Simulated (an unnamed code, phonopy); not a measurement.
Entries from a set of simulations; values are calculated unless marked as measured.

### Quasi-harmonic thermodynamics of CdS (Hawleyite, F-43m)

Symmetry: F-43m, No. 216, cubic system. Conventional cell: a = 6.008 Å, b = 6.008 Å, c = 6.008 Å, α = 90.00°, β = 90.00°, γ = 90.00°. Cd has 4 S at 2.60 Å nearest. S has 4 Cd at 2.60 Å nearest. Farther neighbours and most contacts between anions are not listed.

```yaml
method: DFT RPBE, scalar-relativistic, plane waves, PAW
program: the unnamed code and phonopy 4.10.0
settings_of_one_run: cutoff 487.2 eV, 8×8×8 k-mesh, fixed occupations, highest temperature 800 K, 4×4×4 q-mesh
cost: 7 runs, 33 min in all on 2 threads of Arm Neoverse V1, shared host (the runs of this entry)
notes: The program’s warnings: phonon interpolation lacks quadrupole term and thermal expansion settings.
settings_of_these_figures: RPBE, 487.2 eV, k 8×8×8, q 4×4×4
volume_expansion_coefficient_at_298_k: 27.76 1e-6/K
c_p_at_298_k: 23.66 J/mol-atom/K
entropy_at_298_k: 38.00 J/mol-atom/K
isothermal_bulk_modulus_at_298_k: 43.35 GPa
grueneisen_parameter_at_298_k: 0.8438
volume_at_298_k: 27.36 Å³/atom
principal_linear_expansion_coefficients_at_298_k: 9.254, 9.254, 9.254 1e-6/K
```

Near room temperature CdS (Hawleyite) expands by 27.8 × 10⁻⁶/K in volume by RPBE, with C_P = 23.7 J/(mol K) per mole of atoms and B_T = 43.4 GPa. C_P at room temperature is 95 % of the classical 3R an atom.

[Logs are printed without paths, hosts, clocks, repeated set-up lines and the standing remarks that a program may print on its own settings, such as how far it seeks lower states.]

[Hosts, paths, dates, database ids (printed as entryN), source tags and the programs' standing remarks are cut or masked in the printed files.]

[A step with changed settings may run another functional than the one named; its input shows which.]
